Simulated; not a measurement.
System: MnCuO2 (Crednerite), space group C2/m.

It takes space group C2/m (No. 12, monoclinic). The conventional cell has a = 5.530 Å, b = 2.884 Å, c = 5.898 Å, α = 90.00°, β = 104.60°, γ = 90.00°. Mn has 6 O at 1.79 to 2.24 Å nearest. Nearest to Cu lie 2 O at 2.04 Å. Nearest to O lie 3 Mn at 1.79 to 2.24 Å and 1 Cu at 2.04 Å. Farther neighbours and most contacts between anions are not listed.

```xyz
8
Lattice="2.7650 -1.4420 0.0000 5.5300 2.8840 0.0000 1.2783 1.4420 5.7075" Properties=species:S:1:pos:R:3 pbc="T T T"
Mn    0.0000    0.0000    0.0000
Mn    2.7650    1.4420    0.0000
Cu    2.0216    0.0000    2.8538
Cu    4.7866    1.4420    2.8538
O     2.0879    0.0000    0.8162
O     4.8529    1.4420    0.8162
O     7.4854    2.8840    4.8914
O     4.7204    1.4420    4.8914
```

Computed with an electronic-structure code: PBEsol with U = 3.2 eV on Mn d and U = 4.8 eV on Cu d; plane-wave spin-polarised DFT, collinear, default PAW files, self-consistent single point. Run with cutoff 420 eV, 9×5×4 k-mesh, Fermi-Dirac occupations, smearing width 0.1 eV, search for lower states off, initial order antiferro q=(0,1/2,1/2) +-+-, supercell matrix ([1, 0, 0], [0, 2, 0], [0, 1, 1]), start orbitals matrices of the lowest run so far, starting moments 4.5 -4.5 1 -1 0 0 0 0 μB. Functional: PBEsol with U = 3.2 eV on Mn d and U = 4.8 eV on Cu d. The cell is a database entry; whether it is the phase that this substance takes at low temperature was not checked, so the results belong to this structure alone. The program's own search for lower states was off in the run that this rests on.

The database entry behind the starting cell differs from later determinations by our own check (a about 1 % short, old inner coordinates), so it need not match the best structure at ambient conditions.

Q: Predict the site moment.

Opposed moments of equal size cancel, so the cell has no net moment. Symmetry leaves 3 kinds of site among the 8 atoms, and equivalent atoms carry values of equal size. Of the site moment by atom, the largest in size is 2.99 μB, on Mn1.

Site moment by atom:

```tsv
atom	site moment (μB)
Mn1	2.99
Mn2	-2.99
Cu3	0.00
Cu4	0.00
O5	0.03
O6	-0.03
O7	0.03
O8	-0.03
```

Measured cost: 67 s on 2 threads of Arm Neoverse V1, shared host (SCF, PBEsol+U, spin-polarised, MnCuO2, 8 atoms, k-mesh 9×5×4, cutoff 420 eV).

[Logs and program files are shortened in this print: banners, set-up blocks, solver, clock and traceback lines can be left out without a mark of their own.]

[Logs are printed without paths, hosts, clocks, repeated set-up lines and the standing remarks that a program may print on its own settings, such as how far it seeks lower states.]

[Hosts, paths, dates, database ids (printed as entryN), source tags and the programs' standing remarks are cut or masked in the printed files.]

[Where a cell is said to come from a database of computed structures, the database is the Materials Project.]
